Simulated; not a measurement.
## Preparing KPF6 (R-3) as a host crystal

Aim: the runs on the perfect crystal KPF6 (R-3) that a defect calculation needs first.

Program: an electronic-structure code. Level of theory: plane-wave PAW DFT, PBEsol; single point of the host's primitive cell on a dense mesh, in the first sound run; inputs show where later runs differ. Results are calculated unless marked as measured.

### 1. The starting structure

The structure is trigonal, space group R-3 (No. 148). Conventional cell: a = 7.306 Å, b = 7.306 Å, c = 7.076 Å, α = 90.00°, β = 90.00°, γ = 120.00°. K has 12 F at 2.91 Å nearest. Nearest to P lie 6 F at 1.63 Å. Nearest to F lie 1 P at 1.63 Å and 2 K at 2.91 Å. Farther neighbours and most contacts between anions are not listed.

### 2. Primitive cell on a dense mesh

A dense mesh gives the host's converged energy, against which the supercell's sampling is tested.

Contents of dense/input.yaml:

```yaml
crystal:
  lattice:
    - [3.6529428032, 2.1090275107, 2.3586956898]
    - [-3.6529428032, 2.1090275107, 2.3586956898]
    - [0.0, -4.2180550215, 2.3586956898]
  atoms:
    - { symbol: K, position: [0.5, 0.5, 0.5] }
    - { symbol: P, position: [1.0, 0.0, 0.0] }
    - { symbol: F, position: [0.2489950545, 0.9250307762, 0.2268397991] }
    - { symbol: F, position: [0.2268397991, 0.2489950545, 0.9250307762] }
    - { symbol: F, position: [0.0749692238, 0.7731602009, 0.7510049455] }
    - { symbol: F, position: [0.7731602009, 0.7510049455, 0.0749692238] }
    - { symbol: F, position: [0.7510049455, 0.0749692238, 0.7731602009] }
    - { symbol: F, position: [0.9250307762, 0.2268397991, 0.2489950545] }
basis:
  ecutwfc: 340
  xc_grid: 2
hamiltonian:
  xc: pbesol
kpoints:
  mp_grid: { grid: [6, 6, 6] }
scf:
  occupations: { method: fermi_dirac, width: 0.01 }
  max_iter: 80
```

Started as:

```bash
$ dft run input.yaml --threads 4 --pin off --max-ram 7536MiB --backend cpu --events-out ev --progress --plain --runs-dir out
```

Numbers of over 12 decimals in the logs are rounded to 6 here.

The program printed:

```text
Warning: basis.ecutwfc = 340 eV is below the records' recommended 420 eV, and the density's cutoff is lower with it unless basis.ecutrho_ratio is high enough to keep the records' density cutoff: compare with a run at a higher cutoff
Engine: dft, x86_64-unknown-linux-gnu
Pseudopotentials: kind: paw
Pseudopotential: K, paw, valence charge 9, recommended cutoff 420 eV (normal), K.paw
Pseudopotential: P, paw, valence charge 5, recommended cutoff 420 eV (normal), P.paw
Pseudopotential: F, paw, valence charge 7, recommended cutoff 420 eV (normal), F.paw
Functional definition: PBEsol
  exchange = pbesol_x
  correlation = pbesol_c
Crystal: 8 atoms, lattice volume = 109.031 Å³
Basis set: ecut = 340 eV, 1525 PW (Γ), exchange–correlation on 60×60×60 points (8 copies of the dense FFT grid, shifted against one another)
Bands: 36, of which v1, the nominal top of the filled ones, is band 28 counted from 1 (27 counted from 0)
Symmetry: 6 space group operations
Space group: R-3 (ITA 148), of the structure as read, at distance tolerance 4.8e-5 Å
k-points: 40 of 216
Non-local potential: K, projectors of the file, l = 0: 3, l = 1: 2, l = 2: 2
Non-local potential: P, projectors of the file, l = 0: 2, l = 1: 2, l = 2: 2
Non-local potential: F, projectors of the file, l = 0: 2, l = 1: 2, l = 2: 1
PAW form: soft (Blöchl's): semilocal exchange-correlation on the pseudo side does not see the compensation charge
PAW frozen core: K, regenerated for the run's functional, and the local potential with it (the file was generated under x = pbe(κ = 0.804, μ = 0.219515), c = pbe(β = 0.066725))
PAW frozen core: P, regenerated for the run's functional, and the local potential with it (the file was generated under x = pbe(κ = 0.804, μ = 0.219515), c = pbe(β = 0.066725))
PAW frozen core: F, regenerated for the run's functional, and the local potential with it (the file was generated under x = pbe(κ = 0.804, μ = 0.219515), c = pbe(β = 0.066725))
PAW one-centre angular grid: K, 110 points (default); XC on 64 Gauss nodes
PAW one-centre angular grid: P, 110 points (default); XC on 64 Gauss nodes
PAW one-centre angular grid: F, 110 points (default); XC on 64 Gauss nodes
Initial density: superposition of atomic densities (neutral atoms: chi_scale 0, normalization atom), corrected by the library's trained network
Initial wavefunctions: pseudopotential atomic-orbital guess
Functional: x = pbesol(κ = 0.804, μ = 0.123457), c = pbesol(β = 0.046)
SCF iter   1: F=—  HF=-7063.786332 eV  |F-HF|=—  |Δ(HF+E_count)|=         —  Δρ=2.04e-2  dr2=1.78e-1  ethr=1.77e-3  ⟨swp⟩=8.0  Hψ=7539  notcnv=0
preconditioner: auto → Resta (q_TF=auto, 2.442 Å⁻¹)  ε∞=2.8  [insulator: Δε(μ)=7.089 eV  Ē_g=19.674 eV  σ=0.010 eV  W_gap=1.00  n_scr=24 (ndim 8)  ℏωp=26.6 eV  f_vac=0.185  D(μ)=0.00/eV (n_scr^D=0)  ε∞_Penn≈2.8]
SCF iter   2: F=—  HF=-7063.728574 eV  |F-HF|=—  |Δ(HF+E_count)|=   5.78e-2  Δρ=3.54e-3  dr2=3.37e-3  ethr=3.17e-4  ⟨swp⟩=3.0  Hψ=3147  notcnv=0  defer=79
SCF iter   3: F=—  HF=-7063.730550 eV  |F-HF|=—  |Δ(HF+E_count)|=   1.98e-3  Δρ=1.91e-3  dr2=6.97e-4  ethr=6.02e-6  ⟨swp⟩=2.2  Hψ=2311  notcnv=0  defer=39
automatic band count: iteration 3 solves 35 bands in place of 36: the levels show a gap, and the empty bands left out lie too high to hold charge; the band table lists the bands solved (type scf.n_extra_bands for more)
SCF iter   4: F=—  HF=-7063.731581 eV  |F-HF|=—  |Δ(HF+E_count)|=   1.03e-3  Δρ=2.51e-4  dr2=2.17e-5  ethr=1.24e-6  ⟨swp⟩=2.0  Hψ=2674  notcnv=0  defer=39
SCF iter   5: F=—  HF=-7063.731513 eV  |F-HF|=—  |Δ(HF+E_count)|=   6.81e-5  Δρ=3.18e-5  dr2=8.43e-7  ethr=3.87e-8  ⟨swp⟩=2.5  Hψ=2475  notcnv=0  defer=39
SCF iter   6: F=-7063.731513 eV  HF=-7063.731513 eV  |F-HF|=2.03e-8  |Δ(HF+E_count)|=   3.93e-7  Δρ=5.32e-6  dr2=3.23e-8  ethr=1.95e-10  ⟨swp⟩=3.0  Hψ=3443  notcnv=0
SCF 1 converged in 6 iterations: F = -7063.731513 eV  dr2 = 3.23e-8
  greatest PAW one-centre occupation: 0.986 electrons in one spin orbital (limit 2), on the K atom at site 0 (counted from 0), in its partial waves of l = 0
SCF converged after 6 iterations
Free energy (F): -7063.731513 eV
Harris-Foulkes:  -7063.731513 eV  (|F-HF|=2.03e-8)
Internal energy: -7063.731513 eV  (E = F + TS)
E sigma→0 (E₀):  -7063.731513 eV
Fermi energy:    4.106287 eV
--- Per-component energies (eV) ---
  E_band       = -436.618455
  E_kinetic    = 1589.735713
  E_local      = -4758.978507  (includes V_loc(G=0)·N_el)
  E_nonlocal   = 472.630344
  E_hartree    = 1764.928111
  E_xc         = -671.932304
  E_vxc        = -840.270423  (∫ρ·V_xc dr)
  E_paw        = -2475.111360  (= ΣΔE_a)
  E_vpaw       = -429.623430  (= ΣTr[D̂ρ^β])
  E_aug_tail   = 0.035012  (compensation charges beyond the density's cutoff)
  E_ewald      = -2985.447160
  E_core_change = 0.408637  (= ΣΔE_core)
  E_smearing   = -0.000000  (= −TS)
  E_closure    = 0.000000  (closes the sum)
  Σ components = -7063.731513   (vs F -7063.731513, Δ=0.00e0)
```

Elapsed: 1.6 s, on 4 threads of Intel Xeon 6975P-C (Granite Rapids), shared host; peak memory 0.57 GiB; 3.2 s of CPU time.

Reading the cycles: dr2 is the Hartree energy of the density residual (eV), the measure of convergence; HF is the Harris–Foulkes estimate of the energy, which meets the free energy F at convergence.

### 3. Self-consistent run

This step: plane-wave PAW DFT, PBEsol; single point of the defect-free supercell, a test of its k-points.

System of this step: KPF6 (R-3). The cell holds 64 atoms: 8 K, 8 P and 48 F. Cell: a = 9.665 Å, b = 9.665 Å, c = 9.665 Å, α = 98.2°, β = 98.2°, γ = 98.2°.

Contents of pristine.sampling/input.yaml:

```yaml
crystal:
  lattice:
    - [7.3058856063, 4.2180550215, 4.7173913795]
    - [-7.3058856063, 4.2180550215, 4.7173913795]
    - [0.0, -8.436110043, 4.7173913795]
  atoms:
    - { symbol: K, position: [0.25, 0.25, 0.25] }
    - { symbol: P, position: [0.0, 0.0, 0.0] }
    - { symbol: F, position: [0.1244975272, 0.4625153881, 0.1134198996] }
    - { symbol: F, position: [0.1134198996, 0.1244975272, 0.4625153881] }
    - { symbol: F, position: [0.0374846119, 0.3865801004, 0.3755024728] }
    - { symbol: F, position: [0.3865801004, 0.3755024728, 0.0374846119] }
    - { symbol: F, position: [0.3755024728, 0.0374846119, 0.3865801004] }
    - { symbol: F, position: [0.4625153881, 0.1134198996, 0.1244975272] }
    - { symbol: K, position: [0.25, 0.25, 0.75] }
    - { symbol: P, position: [0.0, 0.0, 0.5] }
    - { symbol: F, position: [0.1244975272, 0.4625153881, 0.6134198996] }
    - { symbol: F, position: [0.1134198996, 0.1244975272, 0.9625153881] }
    - { symbol: F, position: [0.0374846119, 0.3865801004, 0.8755024728] }
    - { symbol: F, position: [0.3865801004, 0.3755024728, 0.5374846119] }
    - { symbol: F, position: [0.3755024728, 0.0374846119, 0.8865801004] }
    - { symbol: F, position: [0.4625153881, 0.1134198996, 0.6244975272] }
    - { symbol: K, position: [0.25, 0.75, 0.25] }
    - { symbol: P, position: [0.0, 0.5, 0.0] }
    - { symbol: F, position: [0.1244975272, 0.9625153881, 0.1134198996] }
    - { symbol: F, position: [0.1134198996, 0.6244975272, 0.4625153881] }
    - { symbol: F, position: [0.0374846119, 0.8865801004, 0.3755024728] }
    - { symbol: F, position: [0.3865801004, 0.8755024728, 0.0374846119] }
    - { symbol: F, position: [0.3755024728, 0.5374846119, 0.3865801004] }
    - { symbol: F, position: [0.4625153881, 0.6134198996, 0.1244975272] }
    - { symbol: K, position: [0.25, 0.75, 0.75] }
    - { symbol: P, position: [0.0, 0.5, 0.5] }
    - { symbol: F, position: [0.1244975272, 0.9625153881, 0.6134198996] }
    - { symbol: F, position: [0.1134198996, 0.6244975272, 0.9625153881] }
    - { symbol: F, position: [0.0374846119, 0.8865801004, 0.8755024728] }
    - { symbol: F, position: [0.3865801004, 0.8755024728, 0.5374846119] }
    - { symbol: F, position: [0.3755024728, 0.5374846119, 0.8865801004] }
    - { symbol: F, position: [0.4625153881, 0.6134198996, 0.6244975272] }
    - { symbol: K, position: [0.75, 0.25, 0.25] }
    - { symbol: P, position: [0.5, 0.0, 0.0] }
    - { symbol: F, position: [0.6244975272, 0.4625153881, 0.1134198996] }
    - { symbol: F, position: [0.6134198996, 0.1244975272, 0.4625153881] }
    - { symbol: F, position: [0.5374846119, 0.3865801004, 0.3755024728] }
    - { symbol: F, position: [0.8865801004, 0.3755024728, 0.0374846119] }
    - { symbol: F, position: [0.8755024728, 0.0374846119, 0.3865801004] }
    - { symbol: F, position: [0.9625153881, 0.1134198996, 0.1244975272] }
    - { symbol: K, position: [0.75, 0.25, 0.75] }
    - { symbol: P, position: [0.5, 0.0, 0.5] }
    - { symbol: F, position: [0.6244975272, 0.4625153881, 0.6134198996] }
    - { symbol: F, position: [0.6134198996, 0.1244975272, 0.9625153881] }
    - { symbol: F, position: [0.5374846119, 0.3865801004, 0.8755024728] }
    - { symbol: F, position: [0.8865801004, 0.3755024728, 0.5374846119] }
    - { symbol: F, position: [0.8755024728, 0.0374846119, 0.8865801004] }
    - { symbol: F, position: [0.9625153881, 0.1134198996, 0.6244975272] }
    - { symbol: K, position: [0.75, 0.75, 0.25] }
    - { symbol: P, position: [0.5, 0.5, 0.0] }
    - { symbol: F, position: [0.6244975272, 0.9625153881, 0.1134198996] }
    - { symbol: F, position: [0.6134198996, 0.6244975272, 0.4625153881] }
    - { symbol: F, position: [0.5374846119, 0.8865801004, 0.3755024728] }
    - { symbol: F, position: [0.8865801004, 0.8755024728, 0.0374846119] }
    - { symbol: F, position: [0.8755024728, 0.5374846119, 0.3865801004] }
    - { symbol: F, position: [0.9625153881, 0.6134198996, 0.1244975272] }
    - { symbol: K, position: [0.75, 0.75, 0.75] }
    - { symbol: P, position: [0.5, 0.5, 0.5] }
    - { symbol: F, position: [0.6244975272, 0.9625153881, 0.6134198996] }
    - { symbol: F, position: [0.6134198996, 0.6244975272, 0.9625153881] }
    - { symbol: F, position: [0.5374846119, 0.8865801004, 0.8755024728] }
    - { symbol: F, position: [0.8865801004, 0.8755024728, 0.5374846119] }
    - { symbol: F, position: [0.8755024728, 0.5374846119, 0.8865801004] }
    - { symbol: F, position: [0.9625153881, 0.6134198996, 0.6244975272] }
basis:
  ecutwfc: 340
  xc_grid: 2
hamiltonian:
  xc: pbesol
kpoints:
  mp_grid: { grid: [1, 1, 1] }
scf:
  occupations: { method: fermi_dirac, width: 0.01 }
  max_iter: 80
```

The program printed:

```text
[...]
Crystal: 64 atoms, lattice volume = 872.245 Å³
Basis set: ecut = 340 eV, 12393 PW (Γ), exchange–correlation on 120×120×120 points (8 copies of the dense FFT grid, shifted against one another)
Bands: 288, of which v1, the nominal top of the filled ones, is band 224 counted from 1 (223 counted from 0)
Symmetry: 48 space group operations
[...]
k-points: 1
[...]
SCF iter   1: F=—  HF=-56510.112296 eV  |F-HF|=—  |Δ(HF+E_count)|=         —  Δρ=2.04e-2  dr2=1.42e0  ethr=1.77e-3  ⟨swp⟩=9.0  Hψ=1564  notcnv=0  defer=33
[...]
SCF iter   6: F=-56509.674551 eV  HF=-56509.674551 eV  |F-HF|=1.11e-7  |Δ(HF+E_count)|=   3.21e-6  Δρ=5.86e-6  dr2=2.33e-7  ethr=1.95e-10  ⟨swp⟩=3.0  Hψ=656  notcnv=0
SCF 1 converged in 6 iterations: F = -56509.674551 eV  dr2 = 2.33e-7
[...]
SCF converged after 6 iterations
Free energy (F): -56509.674551 eV
[...]
Internal energy: -56509.674551 eV  (E = F + TS)
E sigma→0 (E₀):  -56509.674551 eV
Fermi energy:    4.106931 eV
[...]
```

Elapsed: 1.6 s, on 4 threads; peak memory 0.97 GiB.

This step gave:

* energy over dense mesh: 0.002774 eV/atom

(Continued in part 2 of 3.)

[Logs are printed without paths, hosts, clocks, repeated set-up lines and the standing remarks that a program may print on its own settings, such as how far it seeks lower states.]

[Hosts, paths, dates, database ids (printed as entryN), source tags and the programs' standing remarks are cut or masked in the printed files.]

[Runs of the host that timed out are not shown.]

[For some hosts the program warned that the k-mesh of the response run may be too coarse for force constants and the static dielectric constant; such warnings are not always shown.]
